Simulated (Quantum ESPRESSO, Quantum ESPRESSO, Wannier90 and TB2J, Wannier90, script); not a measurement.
**MnS: a test of exchange couplings that could not be completed**

Aim: exchange couplings of MnS from a Wannier model, and a test of them on the energies of other orders.

Program: Quantum ESPRESSO, Wannier90 and TB2J. Level of theory: PBE with U = 4 eV on Mn, plane waves, collinear spins. Results are calculated unless marked as measured.

### Step 1. Set-up

It takes space group R-3m (No. 166, trigonal). The conventional cell has a = 3.660 Å, b = 3.660 Å, c = 8.913 Å, α = 90.00°, β = 90.00°, γ = 120.00°. Mn has 6 S at 2.58 Å nearest. Nearest to S lie 6 Mn at 2.58 Å. Farther neighbours and most contacts between anions are not listed.

Structure file:

```cif
data_structure
_symmetry_space_group_name_H-M 'P 1'
_symmetry_Int_Tables_number 1
_cell_length_a 6.3064
_cell_length_b 6.3064
_cell_length_c 6.3064
_cell_angle_alpha 33.738
_cell_angle_beta 33.738
_cell_angle_gamma 33.738
_cell_volume 68.93
loop_
_atom_site_label
_atom_site_type_symbol
_atom_site_fract_x
_atom_site_fract_y
_atom_site_fract_z
_atom_site_occupancy
Mn1 Mn 0.00000 0.00000 0.00000 1
Mn2 Mn 0.50000 0.50000 0.50000 1
S3 S 0.75000 0.75000 0.75000 1
S4 S 0.25000 0.25000 0.25000 1
```

The cell is taken from the Materials Project. The cell comes from a database of computed structures and need not be a phase that has been made.

### Step 2. The magnetic state

Isotropic couplings come from the two spin channels of a collinear state, so this run has no spin–orbit coupling. It also sets the energy scale for the windows.

Starting order: parallel moments.

The input, scf.in:

```
&control
  calculation = 'scf', prefix = 'w', outdir = './tmp', pseudo_dir = './pseudo'
/
&system
  ibrav = 0, nat = 4, ntyp = 2
  ecutwfc = 72
  occupations = 'smearing', smearing = 'fd', degauss = 0.003675
  nbnd = 31
  nspin = 2
  starting_magnetization(1) = 0.450
/
&electrons
  conv_thr = 1e-09, mixing_beta = 0.4, mixing_mode = 'plain', electron_maxstep = 100
/
CELL_PARAMETERS angstrom
 1.82999601 1.05654869 5.94184056
 -1.82999601 1.05654869 5.94184056
 0.00000000 -2.11309738 5.94184056
ATOMIC_SPECIES
 Mn 1.0 Mn.upf
 S 1.0 S.upf
ATOMIC_POSITIONS crystal
 Mn 0.00000000 0.00000000 0.00000000
 Mn 0.50000000 0.50000000 0.50000000
 S 0.74999955 0.74999955 0.74999955
 S 0.25000045 0.25000045 0.25000045
K_POINTS automatic
 6 6 6 0 0 0
HUBBARD ortho-atomic
 U Mn-3d 4.0
```

Started as:

```sh
$ OMP_NUM_THREADS=1 mpirun -n 4 pw.x -nk 4 -in scf.in > scf.out
```

Output:

```text
[excerpt: banner, timings and solver notes left out]
Program PWSCF v.7.5 starts
     bravais-lattice index     =            0
     lattice parameter (alat)  =      11.9174  a.u.
     unit-cell volume          =     465.1666 (a.u.)^3
     number of atoms/cell      =            4
     number of atomic types    =            2
     number of electrons       =        42.00
     number of Kohn-Sham states=           31
     kinetic-energy cutoff     =      72.0000  Ry
     charge density cutoff     =     288.0000  Ry
     scf convergence threshold =      1.0E-09
     mixing beta               =       0.4000
     number of iterations used =            8  plain     mixing
     Exchange-correlation= PBE
                           (   1   4   3   4   0   0   0)
     Hubbard projectors: ortho-atomic
     Hubbard parameters of DFT+U (Dudarev formulation) in eV:
     U(Mn-3d) =  4.0000
     Internal variables: lda_plus_u =T, lda_plus_u_kind = 0
     Internal variables: orbital_resolved =F, hub_pot_fix =F, apply_U = F
     celldm(1)=  11.917364  celldm(2)=   0.000000  celldm(3)=   0.000000
     celldm(4)=   0.000000  celldm(5)=   0.000000  celldm(6)=   0.000000
     crystal axes: (cart. coord. in units of alat)
               a(1) = (   0.290181   0.167536   0.942193 )
               a(2) = (  -0.290181   0.167536   0.942193 )
               a(3) = (   0.000000  -0.335072   0.942193 )
     reciprocal axes: (cart. coord. in units 2 pi/alat)
               b(1) = (  1.723063  0.994811  0.353785 )
               b(2) = ( -1.723063  0.994811  0.353785 )
               b(3) = (  0.000000 -1.989622  0.353785 )
     PseudoPot. # 1 for Mn read from file:
     ./pseudo/Mn.upf
     Pseudo is Norm-conserving + core correction, Zval = 15.0
     Generated using ONCVPSP code by D. R. Hamann
     PseudoPot. # 2 for S  read from file:
     ./pseudo/S.upf
     Pseudo is Norm-conserving + core correction, Zval =  6.0
     Generated using ONCVPSP code by D. R. Hamann
     atomic species   valence    mass     pseudopotential
     Mn               15.00     1.00000     Mn( 1.00)
     S                 6.00     1.00000     S ( 1.00)
     Starting magnetic structure
     atomic species   magnetization
     Mn              0.450
     S               0.000
     12 Sym. Ops., with inversion, found
[... cut ...]
    -2.3286  -2.2131   5.1000   5.7029   7.2625   7.8719   7.9125   7.9585
    11.7513  12.9523  13.3494  13.6581  13.6673  13.9513  14.0742  14.1444
    14.1447  14.7846  15.1821  15.5319  17.8144  17.9011  18.3910
          k = 1.4359 0.8290-0.2359 (  4805 PWs)   bands (ev):
   -67.0141 -67.0140 -35.6184 -35.6167 -35.6112 -35.6107 -35.6106 -35.6091
    -2.8261  -2.6149   6.0186   6.4647   7.8850   7.9821   8.1292   8.3114
    12.5416  12.9780  13.1789  13.2041  13.3758  13.7007  13.7521  14.0270
    14.2185  14.5065  16.1990  16.6684  17.1333  18.3603  18.7951
          k = 1.4359 0.4974-0.1769 (  4802 PWs)   bands (ev):
   -67.0139 -67.0138 -35.6183 -35.6183 -35.6130 -35.6130 -35.6109 -35.6109
    -2.3938  -2.3937   5.7055   5.7055   7.5308   7.5308   7.9207   7.9207
    12.5976  12.5976  13.1880  13.1880  13.9723  13.9723  14.0580  14.0580
    14.4180  14.4181  15.9782  15.9782  17.5080  17.5081  18.5396
          k = 0.0000 0.0000-0.5307 (  4818 PWs)   bands (ev):
   -67.0142 -67.0142 -35.6172 -35.6172 -35.6094 -35.6094 -35.6094 -35.6094
    -2.9202  -2.9201   6.4810   6.4810   8.4017   8.4017   8.4017   8.4017
    13.0468  13.0468  13.2171  13.2171  13.2171  13.2171  13.9763  13.9763
    13.9763  13.9763  15.7164  15.7165  18.8315  18.8317  19.1480
     the Fermi energy is    11.0615 ev
!    total energy              =    -479.83589432 Ry
     estimated scf accuracy    <          2.7E-10 Ry
     smearing contrib. (-TS)   =      -0.00000046 Ry
     internal energy E=F+TS    =    -479.83589386 Ry
     The total energy is F=E-TS. E is the sum of the following terms:
     one-electron contribution =    -250.56560593 Ry
     hartree contribution      =     142.40655658 Ry
     xc contribution           =     -86.41227470 Ry
     ewald contribution        =    -285.34691191 Ry
     Hubbard energy            =       0.08234211 Ry
     total magnetization       =    10.00 Bohr mag/cell
     absolute magnetization    =    10.00 Bohr mag/cell
     convergence has been achieved in  11 iterations
     XML data file, charge density, pseudopotentials, collected wavefunctions
     Called by init_run:
     Called by electrons:
     Called by c_bands:
     Called by *egterg:
     Called by h_psi:
                                        0.00s GPU  (     768 calls)
     General routines
     Parallel routines
     Hubbard U routines
=------------------------------------------------------------------------------=
   JOB DONE.
=------------------------------------------------------------------------------=
=------------------------------------------------------------------------------=
   JOB DONE.
=------------------------------------------------------------------------------=
```

Wall time 2.2 min (4 MPI ranks of Arm Neoverse V1, shared host).

Numbers from this step:

```
Fermi energy           : 11.06 eV
magnetization          : 10 μB
absolute magnetization : 10 μB
```

Spin moment in the sphere by atom:

```csv
atom,spin moment in the sphere (μB)
Mn1,4.49
Mn2,4.49
S3,0.12
S4,0.12
```

The run ends ferromagnetic, in the typed pattern.

### Step 3. States on the Wannier mesh

This interface needs every point of a uniform mesh, without symmetry, and many empty states for the outer window.

The input, nscf.in:

```
&control
  calculation = 'nscf', prefix = 'w', outdir = './tmp', pseudo_dir = './pseudo', verbosity = 'low'
/
&system
  ibrav = 0, nat = 4, ntyp = 2
  ecutwfc = 72
  occupations = 'smearing', smearing = 'fd', degauss = 0.003675
  nbnd = 40
  nspin = 2
  starting_magnetization(1) = 0.450
  nosym = .true., noinv = .true.
/
&electrons
  conv_thr = 1e-09, mixing_beta = 0.4, mixing_mode = 'plain', electron_maxstep = 100, diago_full_acc = .true.
/
CELL_PARAMETERS angstrom
 1.82999601 1.05654869 5.94184056
 -1.82999601 1.05654869 5.94184056
 0.00000000 -2.11309738 5.94184056
ATOMIC_SPECIES
 Mn 1.0 Mn.upf
 S 1.0 S.upf
ATOMIC_POSITIONS crystal
 Mn 0.00000000 0.00000000 0.00000000
 Mn 0.50000000 0.50000000 0.50000000
 S 0.74999955 0.74999955 0.74999955
 S 0.25000045 0.25000045 0.25000045
K_POINTS crystal
64
 0.0000000000 0.0000000000 0.0000000000 0.01562500
 0.0000000000 0.0000000000 0.2500000000 0.01562500
 0.0000000000 0.0000000000 0.5000000000 0.01562500
 ... (the rest of the uniform mesh)
HUBBARD ortho-atomic
 U Mn-3d 4.0
```

Started as:

```sh
$ OMP_NUM_THREADS=1 mpirun -n 4 pw.x -nk 4 -in nscf.in > nscf.out
```

Output:

```text
[excerpt: banner, timings and solver notes left out]
[banner, memory and clock lines left out]
     bravais-lattice index     =            0
     lattice parameter (alat)  =      11.9174  a.u.
     unit-cell volume          =     465.1666 (a.u.)^3
     number of atoms/cell      =            4
     number of atomic types    =            2
     number of electrons       =        42.00
     number of Kohn-Sham states=           40
     kinetic-energy cutoff     =      72.0000  Ry
     charge density cutoff     =     288.0000  Ry
[...]
Number of occupied Hubbard levels =   10.5134
     Atomic wfc used for Hubbard projectors are orthogonalized
     Starting wfcs are   28 randomized atomic wfcs +   12 random wfcs
     Band Structure Calculation
     c_bands:  1 eigenvalues not converged
     End of band structure calculation
     Number of k-points >= 100: set verbosity='high' to print the bands.
     the Fermi energy is    11.0533 ev
     (compare with:    11.0615 eV, computed in scf)
     XML data file, pseudopotentials, collected wavefunctions
                                        0.00s GPU  (    1642 calls)
     Hubbard U routines
     Hubbard U routines
```

Run time: 4.5 min. Hardware: 4 MPI ranks.

### Step 4. The interface to Wannier90, spin up

Overlaps and projections are written for Wannier90; the same call with spin_component = 'down' serves the other channel.

The input, pw2wan.in:

```
&inputpp
  outdir = './tmp', prefix = 'w', seedname = 'w_up'
  write_mmn = .true., write_amn = .true., spin_component = 'up'
/
```

Started as:

```sh
$ OMP_NUM_THREADS=1 mpirun -n 4 pw2wannier90.x -in pw2wan.in > pw2wannier90_up.out
```

Output:

```text
[excerpt: banner, timings and solver notes left out]
[banner, memory and clock lines left out]
     Reading nscf_save data
     ./tmp/w.save/
     IMPORTANT: XC functional enforced from input :
     Exchange-correlation= PBE
                           (   1   4   3   4   0   0   0)
     Any further DFT definition will be discarded
     Please, verify this is what you really want
     Reading collected, re-writing distributed wavefunctions
      Spin CASE ( up )
  Wannier mode is: standalone
  -----------------
  *** Reading nnkp
  -----------------
[...]
[... cut ...]
    0.000000   -0.000000    0.706644  1  2  1    1.000000
    0.000000   -0.000000    0.706644  1  3  1    1.000000
  Reading data about k-point neighbours
  All neighbours are found
  Opening pp-files
  *** Compute  A projections
  Number of local k points =      128
  AMN calculated
  ---------------
  *** Compute  M
  ---------------
  Number of local k points =      128
  MMN calculated
  *** Orbital terms are not computed
  *** SHC terms are not computed
  ----------------
  *** Write bands
  ----------------
  *** Plot info is not printed
  *** Parity info is not printed
  ------------
  *** Stop pp
  ------------
     Internal routines:
     Internal routines:
```

It took 29 s on 4 MPI ranks.

### Step 5. Wannier90, spin up

The subspace is chosen for smoothness across the zone with the frozen states kept; with no localisation steps the functions are the projections of the trial orbitals on that subspace.

The input, w_up.win:

```
num_wann = 20
num_bands = 32
exclude_bands = 1-8
dis_win_max = 21.94
dis_froz_max = 13.06
dis_num_iter = 100
dis_conv_tol = 1e-7
dis_mix_ratio = 0.8
num_iter = 0
conv_tol = 1e-6
conv_window = 4
num_print_cycles = 50
guiding_centres = true
write_hr = true
write_xyz = true
begin projections
f=0.000000,0.000000,0.000000:s;d
f=0.500000,0.500000,0.500000:s;d
f=0.750000,0.750000,0.750000:s;p
f=0.250000,0.250000,0.250000:s;p
end projections
begin unit_cell_cart
ang
 1.82999601 1.05654869 5.94184056
 -1.82999601 1.05654869 5.94184056
 0.00000000 -2.11309738 5.94184056
end unit_cell_cart
begin atoms_frac
Mn 0.00000000 0.00000000 0.00000000
Mn 0.50000000 0.50000000 0.50000000
S 0.74999955 0.74999955 0.74999955
S 0.25000045 0.25000045 0.25000045
end atoms_frac
mp_grid = 4 4 4
begin kpoints
 0.0000000000 0.0000000000 0.0000000000
 0.0000000000 0.0000000000 0.2500000000
 0.0000000000 0.0000000000 0.5000000000
 ... (the rest of the uniform mesh)
end kpoints
```

Started as:

```sh
$ OMP_NUM_THREADS=1 mpirun -n 4 wannier90.x w_up > wannier90_up.out
```

Output:

```text
[excerpt: banners, tables of k-points and intermediate centres left out]
                                    SYSTEM
                                    ------
                              Lattice Vectors (Ang)
                    a_1     1.829996   1.056549   5.941841
                    a_2    -1.829996   1.056549   5.941841
                    a_3     0.000000  -2.113097   5.941841
                   Unit Cell Volume:      68.93058  (Ang^3)
                        Reciprocal-Space Vectors (Ang^-1)
                    b_1     1.716721   0.991149   0.352483
[...]
 All done: wannier90 exiting
```

Hardware: 4 MPI ranks.

Numbers from this step:

* gauge-invariant spread: 19.77 Å²
* diagonal spread: 0 Å²
* off-diagonal spread: 5.931 Å²
* total spread: 25.70 Å²

Interpolated by postw90 (geninterp) along a path through the zone, the model misses the run's bands near the Fermi energy by 42 meV r.m.s. (205 meV at most).

### Step 6. Wannier90, spin down

w_dn.win is the same file as w_up.win; the overlaps are those of the other spin channel.

Started as:

```sh
$ OMP_NUM_THREADS=1 mpirun -n 4 wannier90.x w_dn > wannier90_dn.out
```

Output:

```text
[excerpt: banners, tables of k-points and intermediate centres left out]
                                    SYSTEM
                                    ------
                              Lattice Vectors (Ang)
                    a_1     1.829996   1.056549   5.941841
                    a_2    -1.829996   1.056549   5.941841
                    a_3     0.000000  -2.113097   5.941841
                   Unit Cell Volume:      68.93058  (Ang^3)
                        Reciprocal-Space Vectors (Ang^-1)
                    b_1     1.716721   0.991149   0.352483
[...]
 All done: wannier90 exiting
```

Numbers from this step:

* gauge-invariant spread: 22.38 Å²
* diagonal spread: 0 Å²
* off-diagonal spread: 6.322 Å²
* total spread: 28.70 Å²

Interpolated by postw90 (geninterp) along a path through the zone, the model misses the run's bands near the Fermi energy by 16 meV r.m.s. (28 meV at most).

[end of part 1 of 2]

[Logs and program files are shortened in this print: banners, set-up blocks, solver, clock and traceback lines can be left out without a mark of their own.]

[Logs are printed without paths, hosts, clocks, repeated set-up lines and the standing remarks that a program may print on its own settings, such as how far it seeks lower states.]

[Hosts, paths, dates, database ids (printed as entryN), source tags and the programs' standing remarks are cut or masked in the printed files.]

[Where a cell is said to come from a database of computed structures, the database is the Materials Project.]

[Lattice constants of own cells that a recipe calls measured were typed without a cited source.]
